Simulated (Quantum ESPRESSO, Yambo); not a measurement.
# A GW chain in Yambo: HfS2 (P-3m1), part 3 of 3

How does a plane-wave GW calculation on HfS2 (P-3m1) run from the first input to the gap?

Quantum ESPRESSO 7.5 and Yambo 5.3.0; PBE and many-body steps on it, plane waves. Known limits of the many-body steps: not at the basis limit; no spin-orbit coupling.

So far. Step 3 (Bands along the symmetry lines): The gap is 1.202 eV, −0.037 eV from the run before at this level. Step 4 (Empty states on the mesh, 6×6×4 mesh, 301 bands): On this mesh the gap is 1.239 eV.

## Step 6: Screening and self-energy, 6×6×4 mesh, 130 bands, screening to 136.1 eV

Now the one-shot GW correction: screening in the RPA, then the self-energy of the levels asked for.

This step: G0W0 on PBE, plane waves, norm-conserving pseudopotentials.

Input file gw2.in:

```
HF_and_locXC
gw0
dyson
ppa
em1d
rim_cut
RandQpts= 1000000
RandGvec= 1 RL
EXXRLvcs= 50 Ry
VXCRLvcs= 200 Ry
Chimod= "HARTREE"
% BndsRnXp
 1 | 130 |
%
NGsBlkXp= 10 Ry
% LongDrXp
 1 | 1 | 1 |
%
% GbndRnge
 1 | 130 |
%
DysSolver= "n"
ExtendOut
PPAPntXp= 27.21138 eV
% QPkrange
 1 | 1 | 11 | 14 |
 12 | 12 | 11 | 14 |
 4 | 4 | 11 | 14 |
%
```

The run is started by

```
> OMP_NUM_THREADS=1 mpirun -n 4 yambo -F gw2.in -J gw2 -C gw2 > gw2.log
```

Output:

```text
 Yambo, version 5.3.0

 [02] CORE Variables Setup
 =========================

  [... cell, symmetries and grids as in the set-up ...]

  [02.05] Energies & Occupations
  ==============================

  [X] === General ===
  [X] Electronic Temperature                        :  0.000000  0.000000 [eV K]
  [X] Bosonic    Temperature                        :  0.000000  0.000000 [eV K]
  [X] Finite Temperature mode                       : no
  [X] El. density                                   :  0.34546E+24 [cm-3]
  [X] Fermi Level                                   :  6.681396 [eV]

  [X] === Gaps and Widths ===
  [X] Conduction Band Min                           :  1.239024 [eV]
  [X] Valence Band Max                              :  0.000000 [eV]
  [X] Filled Bands                                  :  12
  [X] Empty Bands                                   :   13  301
  [X] Direct Gap                                    :  1.999209 [eV]
  [X] Direct Gap localized at k                     :   4
  [X] Indirect Gap                                  :  1.239024 [eV]
  [X] Indirect Gap between kpts                     :   1  12
  [X] Last valence band width                       :  1.771871 [eV]
  [X] 1st conduction band width                     :  1.603841 [eV]

 [03] Transferred momenta grid and indexing
 ==========================================

 IBZ Q-points                                      :  24
 BZ  Q-points                                      :  144

 K/Q-points units:
 rlu = crystal or reduced units; cc = cartesian coordinates; iku = interal k-units

 Q [ 1]         [rlu]:  0.000000  0.000000  0.000000
 Q [ 2]         [rlu]:  0.000000  0.000000  0.250000
 Q [ 3]         [rlu]:  0.000000  0.000000 -0.500000
 Q [ 4]         [rlu]: -0.23659E-17  0.16667       0.0000
 Q [ 5]         [rlu]: -0.23659E-17  0.16667      0.25000
 Q [ 6]         [rlu]: -0.23659E-17  0.16667     -0.50000
 Q [ 7]         [rlu]: -0.47318E-17  0.33333       0.0000
 Q [ 8]         [rlu]: -0.47318E-17  0.33333      0.25000
 Q [ 9]         [rlu]: -0.47318E-17  0.33333     -0.50000
 Q [10]         [rlu]:  0.70977E-17 -0.50000       0.0000
     [... 12 further rows ...]
 Q [23]         [rlu]: -0.47318E-17  0.33333     -0.25000
 Q [24]         [rlu]: -0.166667  0.500000 -0.250000

 [04] Coloumb potential Random Integration (RIM)
 ===============================================

  [04.01] RIM initialization
  ==========================

  * Diagonal components only detected *

  8 x (sBL volume)        :  0.029394 [a.u.]
  sBZ random points       :  1000000
  Points outside the sBZ  :   7980387
  RL volume               :  0.529097 [a.u.]
  Integrated volume       :  0.530397 [a.u.]

  [04.02] RIM integrals
  =====================

  Gamma point sphere radius             :  0.055981 [a.u.]
  Points outside the sphere             :   800098
  [Int_sBZ(q=0) 1/q^2]*(Vol_sBZ)^(-1/3) =:  7.691902
                                 should be <:  7.795600

  Summary of Coulomb integrals for non-metallic bands |Q|[au] RIM/Bare

  Q [1] 0.100000E-4 0.986698 * Q [2] 0.137267 0.984519
  Q [4] 0.175808 1.089087 * Q [22] 0.223048 1.047053
  Q [5] 0.223048 1.047826 * Q [3] 0.274534 1.004025
  Q [13] 0.304508 1.031884 * Q [6] 0.326002 1.012738
  Q [14] 0.334017 1.024492 * Q [7] 0.351615 1.024284
  Q [23] 0.377459 1.019596 * Q [8] 0.377459 1.019893
  Q [15] 0.409993 1.012715 * Q [9] 0.446097 1.011814
  Q [16] 0.465143 1.014883 * Q [24] 0.484975 1.013123
  Q [17] 0.484975 1.013301 * Q [10] 0.527423 1.012492
  Q [18] 0.540118 1.009632 * Q [11] 0.544993 1.011497
  Q [12] 0.594596 1.008929 * Q [19] 0.609016 1.009669
  Q [20] 0.624293 1.009117 * Q [21] 0.668034 1.007523

 [WARNING] [Xp] User bands 1-130 break level degeneracy

 [05] Dipoles
 ============

  [05.01] Setup: observables and procedures
  =========================================

  [WARNING] [x,Vnl] slows the Dipoles computation. To neglect it rename the ns.kb_pp file

 [06] Dynamic Dielectric Matrix (PPA)
 ====================================

 [WR./gw2//ndb.pp]---------------------------------------------------------------
  Brillouin Zone Q/K grids (IBZ/BZ)                :   24  144   24  144
  RL vectors                                       :   3683 [WF]
  Coulomb cutoff potential                         : none
  Electronic Temperature                           :  0.000000 [K]
  Bosonic    Temperature                           :  0.000000 [K]
  PPA    diel. fun.  energies                      : Perdew, Burke & Ernzerhof(X)+Perdew, Burke & Ernzerhof(C)
  wavefunctions                                    : Perdew, Burke & Ernzerhof(X)+Perdew, Burke & Ernzerhof(C)
  Global Gauge                                     : length
  X matrix size                                    :  251
  X band range                                     :    1  130
  X e/h energy range                               : -1.000000 -1.000000 [eV]
  X Time ordering                                  : R
  X Hxc Kernel                                     : HARTREE
  X Drude frequency                                :  0.000000  0.000000
  X poles                                          :  100.0000 [o/o]
  RL vectors in the sum                            :   3683
  [r,Vnl] included                                 : yes
  Field direction                                  :  0.577350E-5  0.577350E-5  0.577350E-5
  BZ energy Double Grid                            : no
  BZ energy DbGd points                            : 0
  BZ Q point size factor                           : -1.000000
  X Optical Averaged directions                    : none

 [07] Local Exchange-Correlation + Non-Local Fock
 ================================================

 [VXC] Plane waves :  22371
 [EXS] Plane waves :  2815

 QP @ state[ 1 ] K range:  1  1
 QP @ state[ 1 ] b range:  11  14
 QP @ state[ 2 ] K range:   4   4
 QP @ state[ 2 ] b range:  11  14
 QP @ state[ 3 ] K range:  12  12
 QP @ state[ 3 ] b range:  11  14

 [xc] Functional : Perdew, Burke & Ernzerhof(X)+Perdew, Burke & Ernzerhof(C)
 [xc] LIBXC used to calculate xc functional
  PP Number of Atomic Species                      :  2
  NLCC RL compoments                               :  22371
  PP Number of Atomic Species                      :  2
  NLCC RL compoments                               :  22371

 [xc] E_xc :  -10.53339 [Ha]
      E_xc :  -21.06678 [Ry]

  Local XC kind (lXC) : Perdew, Burke & Ernzerhof(X)+Perdew, Burke & Ernzerhof(C)
  Non-Local XC kind (nlXC) : Hartree-Fock

  Corrections @ K [1] :  [eV]
 <11|nlXC|11> = -16.03781  0.29651E-18 <11|lXC|11> = -13.66136 -0.37763E-15
 <12|nlXC|12> = -16.03778  0.61287E-17 <12|lXC|12> = -13.66136  0.20035E-21
 <13|nlXC|13> = -7.977599  0.20384E-19 <13|lXC|13> = -13.36044 -0.37763E-15
 <14|nlXC|14> = -7.977878  0.14282E-17 <14|lXC|14> = -13.36044  0.69597E-21

  Corrections @ K [4] :  [eV]
 <11|nlXC|11> = -15.69731 -0.13020E-16 <11|lXC|11> = -13.37955  0.18882E-15
 <12|nlXC|12> = -15.95559  0.42192E-17 <12|lXC|12> = -13.40658  0.22117E-21
 <13|nlXC|13> = -7.880832 -0.53137E-18 <13|lXC|13> = -12.93621  0.70807E-16
 <14|nlXC|14> = -8.147410  0.70118E-18 <14|lXC|14> = -13.64226  0.94408E-16

  Corrections @ K [12] :  [eV]
 <11|nlXC|11> = -16.24976  0.66234E-17 <11|lXC|11> = -13.30476  0.19642E-21
 <12|nlXC|12> = -16.03250  0.26928E-17 <12|lXC|12> = -13.10518  0.37763E-15
 <13|nlXC|13> = -7.825391 -0.19987E-18 <13|lXC|13> = -12.31000  0.18882E-15
 <14|nlXC|14> = -7.973593  0.29950E-18 <14|lXC|14> = -14.60574  0.94407E-16

 [08] Dyson equation: Newton solver
 ==================================

  [08.01] G0W0 (W PPA)
  ====================

  [  GW  ] Bands range     :    1  130
  [GW/PPA] G damping       :  0.100000 [eV]

  QP @ state[ 1 ] K range:  1  1
  QP @ state[ 1 ] b range:  11  14
  QP @ state[ 2 ] K range:   4   4
  QP @ state[ 2 ] b range:  11  14
  QP @ state[ 3 ] K range:  12  12
  QP @ state[ 3 ] b range:  11  14

   Sc/G bands                                       :    1  130
   Sc/G damping                                     :  0.100000 ev
   Sc bands terminator                              : no
   Sx RL components                                 :  2815

   QP @ state[ 1 ] K range                          :  1  1
   QP @ state[ 1 ] b range                          :  11  14
   QP @ state[ 2 ] K range                          :   4   4
   QP @ state[ 2 ] b range                          :  11  14
   QP @ state[ 3 ] K range                          :  12  12
   QP @ state[ 3 ] b range                          :  11  14
   GF energies kind                                 : Perdew, Burke & Ernzerhof(X)+Perdew, Burke & Ernzerhof(C)
   GF WF`s kind                                     : Perdew, Burke & Ernzerhof(X)+Perdew, Burke & Ernzerhof(C)
   Xs energies kind                                 : Perdew, Burke & Ernzerhof(X)+Perdew, Burke & Ernzerhof(C)
   Xs WF`s kind                                     : Perdew, Burke & Ernzerhof(X)+Perdew, Burke & Ernzerhof(C)

 [11] Game Over & Game summary
```

Hardware: 4 MPI ranks of Arm Neoverse V2, shared host.

This step gave:

| Item | Value |
| --- | --- |
| G0W0 gap on the points computed | 2.389 eV |
| starting gap on the mesh | 1.239 eV |
| k of the valence top | 0, 0, 0 |
| k of the conduction bottom | 0, -0.5, -0.5 |
| least direct G0W0 gap on the computed points | 3.290 eV |
| Z at the valence top | 0.7814 |
| Z at the conduction bottom | 0.8005 |

The gap on the mesh goes from 1.24 eV to 2.39 eV, a correction of +1.15 eV.

Limits: finite bands, cutoff and mesh; no spin-orbit coupling. v1 is the top filled band, c1 the lowest empty one. The levels before and after the correction (eV, zero at the valence-band top of each column):

|  | conduction bottom | valence top |
| --- | --- | --- |
| Kohn-Sham | 1.24 | 0.00 |
| G0W0 | 2.39 | 0.00 |

|  | level | energy (eV) |
| --- | --- | --- |
| Kohn-Sham | Γ v2-v1 | 0.000 |
| Kohn-Sham | Γ c1-c2 | 2.080 |
| Kohn-Sham | (0 -0.5 -0.5) v2 | -1.021 |
| Kohn-Sham | (0 -0.5 -0.5) v1 | -0.864 |
| Kohn-Sham | (0 -0.5 -0.5) c1 | 1.239 |
| Kohn-Sham | (0 -0.5 -0.5) c2 | 4.110 |
| G0W0 | Γ v2-v1 | 0.000 |
| G0W0 | Γ c1-c2 | 3.467 |
| G0W0 | (0 -0.5 -0.5) v2 | -1.111 |
| G0W0 | (0 -0.5 -0.5) v1 | -0.944 |
| G0W0 | (0 -0.5 -0.5) c1 | 2.389 |
| G0W0 | (0 -0.5 -0.5) c2 | 5.725 |

## Step 7: Where the time went

Times are wall times on the hardware named with each run, good to a factor of about two.

| step | time | memory (GiB) |
| --- | --- | --- |
| ground state | 4.8 s | 0.24 |
| bands along the symmetry lines | 5.1 s | 0.21 |
| empty states on the mesh | 63 s | 0.52 |

## Step 8: Summary of results

```
PBE gap                              : 1.20 eV, indirect
G0W0 gap on the mesh                 : 2.39 eV
G0W0 gap over the zone (rigid shift) : 2.35 eV
GW settings                          : 6×6×4 mesh, 130 bands, screening to 136.1 eV, Godby-Needs plasmon pole
known limits                         : not at the basis limit; no spin-orbit coupling
```

In words: G0W0 moves the gap on the mesh from 1.24 eV to 2.39 eV (+1.15 eV), with Z of 0.78 and 0.80 at the edges. The mesh misses the band edges by 0.04 eV in all; a rigid shift gives 2.35 eV for the zone. Only 3 of the mesh's irreducible points were corrected, so a valley elsewhere could overtake. The dearest step here is «screening and self-energy». Against experiment, by G0W0@PBE: the gap of 2.35 eV lies +0.39 eV from the measured 1.96 eV (indirect, quoted 2022). The calculation has static nuclei and no excitons; a measured gap holds zero-point and thermal motion, which mostly lowers it. Bands and cutoff are finite, so the gap is not at the basis limit. The miss can reach some tenths of an eV and take either sign; the mesh is an error of its own. In the G0W0 run levels were corrected at 3 k points alone, so a gap called «on the mesh» is the least over those, and an edge elsewhere would be missed. The many-body steps are scalar-relativistic: spin-orbit coupling is not in them.

[Paths, hosts, dates, memory and timing lines, banners, echoed tables and standing remarks are left out of the program output.]

[Logs are printed without paths, hosts, clocks, repeated set-up lines and the standing remarks that a program may print on its own settings, such as how far it seeks lower states.]

[Runs of the session that timed out or met a known fault of the program may be left out.]

[Hosts, paths, dates, database ids (printed as entryN), source tags and the programs' standing remarks are cut or masked in the printed files.]
